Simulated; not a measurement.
# Bands by layer and vacuum level of monolayer HfNCl

How far below the vacuum do the levels of monolayer HfNCl lie, and where along the normal do they sit? Spin–orbit coupling is left out of the bands unless a step names it.

Program: an electronic-structure code. Level of theory: DFT, PBEsol, plane-wave PAW, default files, scalar-relativistic. Results are calculated unless marked as measured.

## 1. Set-up

The cell holds 6 atoms: 2 Cl, 2 Hf and 2 N. Cell: a = 3.565 Å, b = 3.565 Å, c = 21.205 Å, α = 90.0°, β = 90.0°, γ = 120.0°. It derives from HfNCl. How the cell was made: sheets cut from a layered crystal; 1 sheet; fields of 0 to 0.4 V/Å follow. Regions: L1, 1 atom (1 Cl); L2, 2 atoms (1 N and 1 Hf); L3, 2 atoms (1 Hf and 1 N); rest, 1 atom (1 Cl). Vacuum lies along c.

## 2. Relaxation

Levels and vacuum steps follow bond lengths, so the atoms are relaxed first. A dispersion term is on.

input.yaml

```yaml
crystal:
  lattice:
    - [3.564586897, 0.0, 0.0]
    - [-1.782293448, 3.087022806, 0.0]
    - [0.0, 0.0, 21.2052067751]
  atoms:
    - { symbol: Cl, position: [0.333333333, 0.666666667, 0.646313281] }
    - { symbol: Hf, position: [0.666666667, 0.333333333, 0.561207377] }
    - { symbol: "N", position: [0.0, 0.0, 0.540272788] }
    - { symbol: "N", position: [0.666666667, 0.333333333, 0.459727212] }
    - { symbol: Hf, position: [0.0, 0.0, 0.438792623] }
    - { symbol: Cl, position: [0.333333333, 0.666666667, 0.353686719] }
kpoints:
  mp_grid: { grid: [6, 6, 1] }
scf:
  occupations: { method: fermi_dirac, width: 0.02 }
  n_extra_bands: 8
hamiltonian:
  xc: pbesol
  pseudopotentials: { kind: paw }
  dispersion: d3bj
output:
  forces: true
  write_potential: true
  volumetric_format: []
relax:
  f_tol: 0.03
  max_steps: 45
```

Launch:

```
$ dft run input.yaml --threads 4 --pin off --max-ram 11264MiB --backend cpu --events-out ev --progress --plain --runs-dir out
```

Numbers of over 12 decimals in the logs are rounded to 6 here.

Log:

```text
scf.n_extra_bands = 8 over 38 filled bands (N_el = 76.0): the run solves 46 bands
Engine: dft, aarch64-unknown-linux-gnu
Pseudopotentials: kind: paw
Pseudopotential: Cl, paw, valence charge 7, recommended cutoff 420 eV (normal), Cl.paw
Pseudopotential: Hf, paw, valence charge 26, recommended cutoff 420 eV (normal), Hf.paw
Pseudopotential: N, paw, valence charge 5, recommended cutoff 420 eV (normal), N.paw
Functional definition: PBEsol
  exchange = pbesol_x
  correlation = pbesol_c
Crystal: 6 atoms, lattice volume = 233.341 Å³
Basis set: ecut = 420 eV, 4493 PW (Γ), exchange–correlation on 48×48×288 points (8 copies of the dense FFT grid, shifted against one another)
Bands: 46, of which v1, the nominal top of the filled ones, is band 38 counted from 1 (37 counted from 0)
Symmetry: 12 space group operations
Space group: P-3m1 (ITA 164), of the structure as read, at distance tolerance 6.2e-5 Å
k-points: 7 of 36
Non-local potential: Cl, projectors of the file, l = 0: 2, l = 1: 2, l = 2: 2
Non-local potential: Hf, projectors of the file, l = 0: 3, l = 1: 2, l = 2: 2, l = 3: 3
Non-local potential: N, projectors of the file, l = 0: 2, l = 1: 2, l = 2: 1
PAW form: soft (Blöchl's): semilocal exchange-correlation on the pseudo side does not see the compensation charge
PAW frozen core: Cl, regenerated for the run's functional, and the local potential with it (the file was generated under x = pbe(κ = 0.804, μ = 0.219515), c = pbe(β = 0.066725))
PAW frozen core: Hf, regenerated for the run's functional, and the local potential with it (the file was generated under x = pbe(κ = 0.804, μ = 0.219515), c = pbe(β = 0.066725))
PAW frozen core: N, regenerated for the run's functional, and the local potential with it (the file was generated under x = pbe(κ = 0.804, μ = 0.219515), c = pbe(β = 0.066725))
PAW one-centre angular grid: Cl, 110 points (default); XC on 64 Gauss nodes
PAW one-centre angular grid: Hf, 590 points (default); XC on 64 Gauss nodes
PAW one-centre angular grid: N, 110 points (default); XC on 64 Gauss nodes
Initial density: superposition of atomic densities (neutral atoms: chi_scale 0, normalization atom), corrected by the library's trained network
Initial wavefunctions: pseudopotential atomic-orbital guess
Functional: x = pbesol(κ = 0.804, μ = 0.123457), c = pbesol(β = 0.046)
SCF iter   1: F=—  HF=-34087.331593 eV  |F-HF|=—  |Δ(HF+E_count)|=         —  Δρ=6.31e-3  dr2=2.24e-1  ethr=1.77e-3  ⟨swp⟩=8.1  Hψ=1439  notcnv=0
preconditioner: auto → Resta (q_TF=auto, 2.263 Å⁻¹)  ε∞=2.5  [insulator: Δε(μ)=2.142 eV  Ē_g=16.737 eV  σ=0.020 eV  W_gap=1.00  n_scr=56 (ndim 8)  ℏωp=20.6 eV  f_vac=0.585  D(μ)=0.00/eV (n_scr^D=0)  ε∞_Penn≈2.5  vacuum switching on, ρ_ref=2.0e-2 e/Å³]
SCF iter   2: F=—  HF=-34087.286187 eV  |F-HF|=—  |Δ(HF+E_count)|=   4.54e-2  Δρ=1.79e-3  dr2=7.92e-3  ethr=2.94e-4  ⟨swp⟩=3.0  Hψ=579  notcnv=0  defer=17
SCF iter   3: F=—  HF=-34087.285781 eV  |F-HF|=—  |Δ(HF+E_count)|=   4.06e-4  Δρ=8.98e-4  dr2=2.12e-3  ethr=1.04e-5  ⟨swp⟩=2.0  Hψ=570  notcnv=0  defer=17
SCF iter   4: F=—  HF=-34087.285939 eV  |F-HF|=—  |Δ(HF+E_count)|=   1.58e-4  Δρ=4.73e-4  dr2=9.78e-4  ethr=2.79e-6  ⟨swp⟩=2.0  Hψ=538  notcnv=0  defer=17
SCF iter   5: F=—  HF=-34087.285856 eV  |F-HF|=—  |Δ(HF+E_count)|=   8.24e-5  Δρ=1.24e-4  dr2=4.36e-5  ethr=1.29e-6  ⟨swp⟩=3.0  Hψ=564  notcnv=0  defer=17
SCF iter   6: F=-34087.285872 eV  HF=-34087.285872 eV  |F-HF|=2.96e-7  |Δ(HF+E_count)|=   1.54e-5  Δρ=5.13e-5  dr2=6.86e-6  ethr=2.96e-8  ⟨swp⟩=13.4  Hψ=3597  notcnv=0
SCF 1 converged in 6 iterations: F = -34087.285872 eV  dr2 = 6.86e-6
  greatest PAW one-centre occupation: 0.998 electrons in one spin orbital (limit 2), on the Hf atom at site 4 (counted from 0), in its partial waves of l = 3
relax step   1: F+E_penalty+E_count = -34087.28587157 eV  Δ(F+E_penalty+E_count) = +0.000e0 eV  max|allowed force component| = 1.987e-1 eV/Å  Δτ_max = 0.0000 Å  (6 SCF iters, dr2 threshold 2.25e-5 eV, accepted)
Initial density: handed on by an earlier stage of this run
Initial wavefunctions: those handed on with the density
iter 1 solved again at ethr=3.75e-5 eV; its pass at ethr=3.10e-3 eV (dr2=2.85e-2 eV) is discarded
SCF iter   1: F=—  HF=-34087.288987 eV  |F-HF|=—  |Δ(HF+E_count)|=         —  Δρ=2.20e-3  dr2=2.96e-2  ethr=3.75e-5  ⟨swp⟩=2.6  Hψ=1029  notcnv=0  defer=18
preconditioner: auto → Resta (q_TF=auto, 2.263 Å⁻¹)  ε∞=2.5  [insulator: Δε(μ)=2.327 eV  Ē_g=16.811 eV  σ=0.020 eV  W_gap=1.00  n_scr=56 (ndim 8)  ℏωp=20.6 eV  f_vac=0.592  D(μ)=0.00/eV (n_scr^D=0)  ε∞_Penn≈2.5  vacuum switching on, ρ_ref=2.0e-2 e/Å³]
SCF iter   2: F=—  HF=-34087.283020 eV  |F-HF|=—  |Δ(HF+E_count)|=   5.97e-3  Δρ=9.46e-4  dr2=1.85e-3  ethr=3.75e-5  ⟨swp⟩=3.0  Hψ=450  notcnv=0  defer=18
SCF iter   3: F=—  HF=-34087.282716 eV  |F-HF|=—  |Δ(HF+E_count)|=   3.04e-4  Δρ=4.91e-4  dr2=4.41e-4  ethr=2.43e-6  ⟨swp⟩=2.1  Hψ=560  notcnv=0  defer=18
SCF iter   4: F=—  HF=-34087.282656 eV  |F-HF|=—  |Δ(HF+E_count)|=   5.96e-5  Δρ=1.83e-4  dr2=6.88e-5  ethr=5.80e-7  ⟨swp⟩=2.0  Hψ=512  notcnv=0  defer=18
SCF iter   5: F=—  HF=-34087.282648 eV  |F-HF|=—  |Δ(HF+E_count)|=   8.39e-6  Δρ=4.53e-5  dr2=3.86e-6  ethr=9.05e-8  ⟨swp⟩=2.0  Hψ=514  notcnv=0  defer=18
SCF iter   6: F=-34087.282648 eV  HF=-34087.282649 eV  |F-HF|=7.81e-7  |Δ(HF+E_count)|=   1.22e-6  Δρ=1.78e-5  dr2=6.81e-7  ethr=3.25e-9  ⟨swp⟩=12.1  Hψ=3321  notcnv=0
SCF 2 converged in 6 iterations: F = -34087.282648 eV  dr2 = 6.81e-7
relax step   2: F+E_penalty+E_count = -34087.28264808 eV  Δ(F+E_penalty+E_count) = +3.223e-3 eV  max|allowed force component| = 2.696e-1 eV/Å  Δτ_max = 0.0709 Å  (6 SCF iters, dr2 threshold 2.47e-6 eV, rejected (line search))
SCF iter   1: F=—  HF=-34087.294717 eV  |F-HF|=—  |Δ(HF+E_count)|=         —  Δρ=1.12e-3  dr2=8.36e-3  ethr=1.06e-4  ⟨swp⟩=3.9  Hψ=643  notcnv=0  defer=17
preconditioner: auto → Resta (q_TF=auto, 2.263 Å⁻¹)  ε∞=2.5  [insulator: Δε(μ)=2.348 eV  Ē_g=16.758 eV  σ=0.020 eV  W_gap=1.00  n_scr=56 (ndim 8)  ℏωp=20.6 eV  f_vac=0.588  D(μ)=0.00/eV (n_scr^D=0)  ε∞_Penn≈2.5  vacuum switching on, ρ_ref=2.0e-2 e/Å³]
SCF iter   2: F=—  HF=-34087.292880 eV  |F-HF|=—  |Δ(HF+E_count)|=   1.84e-3  Δρ=4.97e-4  dr2=5.14e-4  ethr=1.10e-5  ⟨swp⟩=2.3  Hψ=494  notcnv=0  defer=17
SCF iter   3: F=—  HF=-34087.292745 eV  |F-HF|=—  |Δ(HF+E_count)|=   1.35e-4  Δρ=2.45e-4  dr2=1.31e-4  ethr=6.77e-7  ⟨swp⟩=2.0  Hψ=515  notcnv=0  defer=17
SCF iter   4: F=—  HF=-34087.292710 eV  |F-HF|=—  |Δ(HF+E_count)|=   3.57e-5  Δρ=8.49e-5  dr2=1.55e-5  ethr=1.72e-7  ⟨swp⟩=2.0  Hψ=515  notcnv=0  defer=17
SCF iter   5: F=—  HF=-34087.292858 eV  |F-HF|=—  |Δ(HF+E_count)|=   1.49e-4  Δρ=2.45e-5  dr2=1.34e-6  ethr=2.04e-8  ⟨swp⟩=2.1  Hψ=506  notcnv=0  defer=17
SCF iter   6: F=—  HF=-34087.292859 eV  |F-HF|=—  |Δ(HF+E_count)|=   2.37e-7  Δρ=9.22e-6  dr2=1.76e-7  ethr=1.77e-9  ⟨swp⟩=2.0  Hψ=512  notcnv=0  defer=17
SCF iter   7: F=-34087.292858 eV  HF=-34087.292858 eV  |F-HF|=7.31e-9  |Δ(HF+E_count)|=   3.14e-8  Δρ=3.61e-6  dr2=1.98e-8  ethr=1.32e-10  ⟨swp⟩=10.9  Hψ=2720  notcnv=0
SCF 3 converged in 7 iterations: F = -34087.292858 eV  dr2 = 1.98e-8
relax step   3: F+E_penalty+E_count = -34087.29285849 eV  Δ(F+E_penalty+E_count) = -6.987e-3 eV  max|allowed force component| = 3.089e-2 eV/Å  Δτ_max = 0.0338 Å  (7 SCF iters, accepted)
SCF iter   1: F=—  HF=-34087.292859 eV  |F-HF|=—  |Δ(HF+E_count)|=         —  Δρ=2.01e-4  dr2=1.20e-4  ethr=5.92e-7  ⟨swp⟩=2.0  Hψ=673  notcnv=0  defer=17
preconditioner: auto → Resta (q_TF=auto, 2.263 Å⁻¹)  ε∞=2.5  [insulator: Δε(μ)=2.339 eV  Ē_g=16.768 eV  σ=0.020 eV  W_gap=1.00  n_scr=56 (ndim 8)  ℏωp=20.6 eV  f_vac=0.588  D(μ)=0.00/eV (n_scr^D=0)  ε∞_Penn≈2.5  vacuum switching on, ρ_ref=2.0e-2 e/Å³]
SCF iter   2: F=—  HF=-34087.292831 eV  |F-HF|=—  |Δ(HF+E_count)|=   2.80e-5  Δρ=8.21e-5  dr2=1.69e-5  ethr=1.58e-7  ⟨swp⟩=2.0  Hψ=510  notcnv=0  defer=17
SCF iter   3: F=—  HF=-34087.292955 eV  |F-HF|=—  |Δ(HF+E_count)|=   1.24e-4  Δρ=4.52e-5  dr2=4.49e-6  ethr=2.22e-8  ⟨swp⟩=2.0  Hψ=501  notcnv=0  defer=17
SCF iter   4: F=—  HF=-34087.292954 eV  |F-HF|=—  |Δ(HF+E_count)|=   9.20e-7  Δρ=1.13e-5  dr2=1.99e-7  ethr=5.91e-9  ⟨swp⟩=2.0  Hψ=501  notcnv=0  defer=17
SCF iter   5: F=-34087.292954 eV  HF=-34087.292954 eV  |F-HF|=3.98e-8  |Δ(HF+E_count)|=  2.69e-10  Δρ=4.41e-6  dr2=3.69e-8  ethr=1.32e-10  ⟨swp⟩=10.9  Hψ=2687  notcnv=0
SCF 4 converged in 5 iterations: F = -34087.292954 eV  dr2 = 3.69e-8
relax step   4: F+E_penalty+E_count = -34087.29295406 eV  Δ(F+E_penalty+E_count) = -9.557e-5 eV  max|allowed force component| = 3.759e-3 eV/Å  Δτ_max = 0.0021 Å  (5 SCF iters, accepted)
NSCF: frozen V_eff on 7 k-points
the band table was solved once a step of the walk had ended and its energy, with any forces and stress, was formed, with the checks that follow a solve (1803 applications of the Hamiltonian). They found nothing against the state; the energy, forces and stress were not computed again (output.eigenvalues in the input reference)
SCF converged after 5 iterations
Free energy (F): -34087.292954 eV
Harris-Foulkes:  -34087.292954 eV  (|F-HF|=3.98e-8)
Internal energy: -34087.292954 eV  (E = F + TS)
E sigma→0 (E₀):  -34087.292954 eV
Fermi energy:    1.997126 eV
--- Per-component energies (eV) ---
  E_band       = -1006.958032
  E_kinetic    = 1430.460318
  E_local      = -96853.514480  (includes V_loc(G=0)·N_el)
  E_nonlocal   = -2325.437172
  E_hartree    = 47430.712897
  E_xc         = -927.405173
  E_vxc        = -928.145078  (∫ρ·V_xc dr)
  E_paw        = -15142.651229  (= ΣΔE_a)
  E_vpaw       = 2808.225142  (= ΣTr[D̂ρ^β])
  E_aug_tail   = 0.000376  (compensation charges beyond the density's cutoff)
  E_ewald      = 32299.009747
  E_disp       = -1.183484  (pairwise vdW)
  E_core_change = 2.715245  (= ΣΔE_core)
  E_smearing   = -0.000000  (= −TS)
  E_closure    = 0.000000  (closes the sum)
  Σ components = -34087.292954   (vs F -34087.292954, Δ=0.00e0)
--- Forces (eV/Å), atoms counted from 1 ---
  atom   1  Cl    -0.00000000     0.00000000     0.00082525
  atom   2  Hf    -0.00000000     0.00000000    -0.00375930
  atom   3  N      0.00000000    -0.00000000     0.00309955
  atom   4  N     -0.00000000     0.00000000    -0.00309955
  atom   5  Hf     0.00000000    -0.00000000     0.00375930
  atom   6  Cl     0.00000000    -0.00000000    -0.00082525
  max |Σ_I F_I| component: 4.63e-17 eV/Å
--- Band table (eV; the first three rows and the last of 7) ---
  k-point 0: bands = [... 34 lower, -0.4699, -0.4067, -0.4067, 0.8356, 4.2962, 4.2962, 4.7161, 5.4962, ... 4 higher]
  k-point 1: bands = [... 34 lower, -0.8300, -0.8043, -0.4407, 0.7095, 4.4914, 4.5069, 5.0491, 5.7331, ... 4 higher]
  k-point 2: bands = [... 34 lower, -1.0885, -0.6069, -0.2655, 0.3463, 4.8594, 4.8990, 5.5160, 6.1384, ... 4 higher]
  k-point 6: bands = [... 34 lower, -1.3594, -0.4536, -0.4536, 0.7434, 3.1719, 4.4391, 6.2819, 6.2819, ... 4 higher]
--- Relaxed structure (4 steps of the walk, 3 accepted, 0 SCFs on fresh bases) ---
  F+E_penalty+E_count = -34087.29295406 eV   max|allowed force component| = 3.759e-3 eV/Å
  atoms:
    - { symbol: Cl, position: [0.333333, 0.666667, 0.644658] }
    - { symbol: Hf, position: [0.666667, 0.333333, 0.560758] }
    - { symbol: N, position: [0, 0, 0.540141] }
    - { symbol: N, position: [0.666667, 0.333333, 0.459859] }
    - { symbol: Hf, position: [0, 0, 0.439242] }
    - { symbol: Cl, position: [0.333333, 0.666667, 0.355342] }
```

It took 4 s on 4 threads of Arm Neoverse V2, shared host; peak memory 0.61 GiB; 15 s of CPU time.

Relaxation path:

| step | energy less that of the first step (eV) | largest force component (eV/Å) |
| --- | --- | --- |
| 1 | 0.0000 | 0.1987 |
| 2 | 0.0032 | 0.2696 |
| 3 | -0.0070 | 0.0309 |
| 4 | -0.0071 | 0.0038 |

Relaxation step 2 was tried and not accepted.

The run keeps the 12 symmetry operations that it works with, so distortions that break them were not tested.

The atoms that moved most (Å):

```
atom     dx     dy      dz  length
 Cl6  0.000  0.000   0.035   0.035
 Cl1  0.000  0.000  -0.035   0.035
 Hf2  0.000  0.000  -0.010   0.010
 Hf5  0.000  0.000   0.010   0.010
```

Final coordinates:

```cif
data_structure
_symmetry_space_group_name_H-M 'P 1'
_symmetry_Int_Tables_number 1
_cell_length_a 3.5646
_cell_length_b 3.5646
_cell_length_c 21.2052
_cell_angle_alpha 90.000
_cell_angle_beta 90.000
_cell_angle_gamma 120.000
_cell_volume 233.34
loop_
_atom_site_label
_atom_site_type_symbol
_atom_site_fract_x
_atom_site_fract_y
_atom_site_fract_z
_atom_site_occupancy
Cl1 Cl 0.33333 0.66667 0.64466 1
Hf2 Hf 0.66667 0.33333 0.56076 1
N3 N 0.00000 0.00000 0.54014 1
N4 N 0.66667 0.33333 0.45986 1
Hf5 Hf 0.00000 0.00000 0.43924 1
Cl6 Cl 0.33333 0.66667 0.35534 1
```

A gap read on the k-mesh alone can miss the band edges.

This step gave:

| Property | Result |
| --- | --- |
| free energy | -34087.2930 eV |
| Fermi energy | 1.997 eV |
| symmetry operations | 12 |
| gap on the k-mesh | 2.336 eV |
| ionisation potential, upper face | 6.678 eV |
| upper vacuum level less the lowest empty level (Kohn–Sham affinity) | 4.341 eV |
| ionisation potential, lower face | 6.678 eV |

The relaxation ends 1.2 meV an atom lower, with a largest force component of 0.0038 eV/Å.

## 3. Layer-resolved bands, DOS and potential

The main run: bands along the zone's path, the projected DOS and the planar potential.

input.yaml

```yaml
crystal:
  lattice:
    - [3.5645868965, -3.0e-10, 0.0]
    - [-1.782293448, 3.0870228065, 0.0]
    - [0.0, 0.0, 21.2052067751]
  atoms:
    - { symbol: Cl, position: [0.3333333333, 0.6666666667, 0.6446579542] }
    - { symbol: Hf, position: [0.6666666667, 0.3333333333, 0.5607575881] }
    - { symbol: "N", position: [0.0, 0.0, 0.5401408219] }
    - { symbol: "N", position: [0.6666666667, 0.3333333333, 0.4598591781] }
    - { symbol: Hf, position: [0.0, 0.0, 0.4392424119] }
    - { symbol: Cl, position: [0.3333333333, 0.6666666667, 0.3553420458] }
kpoints:
  mp_grid: { grid: [12, 12, 1] }
scf:
  occupations: { method: fermi_dirac, width: 0.02 }
  n_extra_bands: 8
hamiltonian:
  xc: pbesol
  pseudopotentials: { kind: paw }
output:
  forces: true
  write_potential: true
  volumetric_format: []
  dos:
    projected: true
    de: 0.05
    e_range: [-30, 12]
    method: { smearing: { sigma: 0.12, scheme: gaussian } }
  eigenstates:
    kpoints:
      - [0.33333333, 0.33333333, 0.0]
      - [0.31666667, 0.31666667, 0.0]
      - [0.3, 0.3, 0.0]
      - [0.28333333, 0.28333333, 0.0]
      - [0.26666667, 0.26666667, 0.0]
      - [0.25, 0.25, 0.0]
      # [... 40 more points ...]
      - [0.36666667, 0.26666667, 0.0]
      - [0.35, 0.3, 0.0]
    e_range: [-8.0, 6.0]
    unfold:
      supercell_matrix: [[1, 0, 0], [0, 1, 0], [0, 0, 1]]
      layers: { axis: 3, edges: [0.166709, 0.428344, 0.571656, 0.573002, 0.83329] }
```

Log:

```text
[...]
Crystal: 6 atoms, lattice volume = 233.341 Å³
Basis set: ecut = 420 eV, 4493 PW (Γ), exchange–correlation on 48×48×288 points (8 copies of the dense FFT grid, shifted against one another)
Bands: 46, of which v1, the nominal top of the filled ones, is band 38 counted from 1 (37 counted from 0)
Symmetry: 12 space group operations
[...]
k-points: 19 of 144
[...]
SCF iter   1: F=—  HF=-34086.153776 eV  |F-HF|=—  |Δ(HF+E_count)|=         —  Δρ=6.27e-3  dr2=2.14e-1  ethr=1.77e-3  ⟨swp⟩=7.8  Hψ=3881  notcnv=0
[...]
SCF iter   8: F=-34086.109633 eV  HF=-34086.109633 eV  |F-HF|=2.28e-8  |Δ(HF+E_count)|=   7.61e-7  Δρ=3.00e-6  dr2=1.87e-8  ethr=1.32e-10  ⟨swp⟩=19.9  Hψ=8428  notcnv=0
SCF 1 converged in 8 iterations: F = -34086.109633 eV  dr2 = 1.87e-8
[...]
NSCF: frozen V_eff on 48 k-points
SCF converged after 8 iterations
Free energy (F): -34086.109633 eV
[...]
Internal energy: -34086.109633 eV  (E = F + TS)
E sigma→0 (E₀):  -34086.109633 eV
Fermi energy:    2.015601 eV
[...]
--- Forces (eV/Å), atoms counted from 1 ---
  atom   1  Cl     0.00000000     0.00000000     0.06576636
  atom   2  Hf     0.00000000     0.00000000     0.04169520
  atom   3  N     -0.00000000    -0.00000000     0.01403025
  atom   4  N      0.00000000     0.00000000    -0.01403025
  atom   5  Hf    -0.00000000    -0.00000000    -0.04169520
  atom   6  Cl    -0.00000000    -0.00000000    -0.06576636
  max |Σ_I F_I| component: 6.48e-17 eV/Å
--- Band table (eV; the first three rows and the last of 19) ---
  k-point 0: bands = [... 34 lower, -0.4700, -0.4068, -0.4068, 0.8356, 4.2961, 4.2961, 4.7160, 5.4961, ... 4 higher]
  k-point 1: bands = [... 34 lower, -0.5961, -0.5855, -0.3967, 0.8334, 4.3568, 4.3696, 4.7692, 5.5622, ... 4 higher]
  k-point 2: bands = [... 34 lower, -0.8301, -0.8044, -0.4408, 0.7095, 4.4913, 4.5068, 5.0490, 5.7330, ... 4 higher]
  k-point 18: bands = [... 34 lower, -1.3594, -0.4536, -0.4536, 0.7434, 3.1718, 4.4390, 6.2818, 6.2818, ... 4 higher]
```

The job ended after 7.7 s (4 threads; peak memory 0.73 GiB).

The column dr2 measures how far the density is from self-consistency, as an energy; F and HF (Harris–Foulkes) agree once it is small.

This step gave:

```
free energy                                    : -34086.1096 eV
Fermi energy                                   : 2.016 eV
zero of energy                                 : valence-band maximum
share of occupied states in no projected shell : 0.0029 of the occupied states in the window
```

A(k,E), total over k along the path and E. Zero: valence-band maximum.

Values in eV⁻¹, 12 rows by 16 columns, each cell a mean:
```
2.80 2.60 2.03 1.78 2.11 1.97 1.56 1.71 2.21 1.98 2.26 2.46 2.48 2.57 2.76 2.80
0.51 1.02 2.08 2.13 1.76 2.16 2.71 2.51 1.77 1.70 1.71 1.90 2.10 1.91 0.93 0.50
0.88 0.86 1.03 1.27 1.77 2.30 2.43 2.39 2.08 1.67 1.41 1.22 1.10 0.80 0.84 0.88
0.85 0.81 0.25 0.13 0.16 0.22 0.27 0.25 0.18 0.13 0.11 0.12 0.15 0.44 0.84 0.85
0.17 0.11 0.09 0.08 0.09 0.11 0.12 0.11 0.10 0.09 0.08 0.08 0.09 0.09 0.12 0.17
0.55 0.32 0.19 0.22 0.44 0.69 0.74 0.73 0.56 0.28 0.19 0.19 0.22 0.23 0.36 0.55
1.13 1.52 1.58 1.17 0.94 0.97 1.40 1.15 0.96 1.18 1.54 1.84 1.90 1.78 1.53 1.14
2.38 2.45 2.68 3.10 3.34 3.52 2.95 3.29 3.45 3.09 2.83 2.25 1.79 1.93 2.04 2.32
2.43 2.24 2.08 2.27 2.51 1.93 1.65 1.79 2.25 2.58 2.44 2.86 3.32 3.21 3.00 2.52
3.04 3.09 3.14 3.01 2.73 3.20 3.75 3.48 2.86 2.70 2.76 2.59 2.45 2.55 2.79 3.02
1.27 1.16 1.11 1.01 0.85 0.49 0.32 0.38 0.72 0.96 1.00 0.89 0.73 0.87 1.02 1.23
0.10 0.10 0.10 0.09 0.09 0.08 0.08 0.08 0.08 0.09 0.12 0.26 0.46 0.31 0.14 0.10
```
Columns: k along the path (Å⁻¹) from 0 to 2.78; rows upwards: E (eV) from -6.52 to 6.26.

A(k,E), top over k along the path and E. Zero: valence-band maximum.

Values in eV⁻¹, 12 rows by 16 columns, each cell a mean:
```
0.76 0.71 0.56 0.49 0.61 0.66 0.57 0.61 0.68 0.58 0.62 0.67 0.67 0.72 0.76 0.76
0.13 0.24 0.46 0.48 0.43 0.56 0.75 0.67 0.45 0.40 0.36 0.39 0.43 0.39 0.22 0.13
0.14 0.13 0.15 0.25 0.38 0.51 0.53 0.52 0.46 0.36 0.27 0.19 0.15 0.11 0.13 0.14
0.10 0.09 0.04 0.03 0.04 0.05 0.06 0.06 0.04 0.03 0.02 0.02 0.03 0.05 0.10 0.10
0.02 0.02 0.02 0.02 0.02 0.03 0.03 0.03 0.03 0.02 0.02 0.02 0.02 0.02 0.02 0.02
0.04 0.04 0.04 0.05 0.10 0.15 0.16 0.16 0.12 0.06 0.04 0.04 0.03 0.03 0.04 0.04
0.15 0.20 0.24 0.25 0.24 0.32 0.51 0.40 0.28 0.28 0.28 0.25 0.23 0.21 0.19 0.15
0.48 0.57 0.68 0.85 1.10 1.32 1.14 1.25 1.23 0.96 0.83 0.68 0.54 0.51 0.45 0.46
0.88 0.81 0.75 0.81 0.81 0.51 0.39 0.45 0.66 0.84 0.72 0.83 0.99 1.03 1.05 0.92
0.98 0.99 0.98 0.81 0.56 0.61 0.75 0.68 0.56 0.66 0.89 0.91 0.87 0.88 0.90 0.97
0.39 0.33 0.27 0.23 0.19 0.11 0.07 0.08 0.16 0.20 0.21 0.22 0.21 0.24 0.29 0.38
0.03 0.03 0.03 0.02 0.02 0.02 0.02 0.02 0.02 0.02 0.03 0.06 0.11 0.08 0.04 0.03
```
Columns: k along the path (Å⁻¹) from 0 to 2.78; rows upwards: E (eV) from -6.52 to 6.26.

(Part 1 of 4 ends here.)

[Logs are printed without paths, hosts, clocks, repeated set-up lines and the standing remarks that a program may print on its own settings, such as how far it seeks lower states.]

[Hosts, paths, dates, database ids (printed as entryN), source tags and the programs' standing remarks are cut or masked in the printed files.]

[Maps of the electrostatic potential energy from the program leave out the sawtooth potential of an applied field or a dipole correction, so their vacuum need not be flat; work functions include it.]
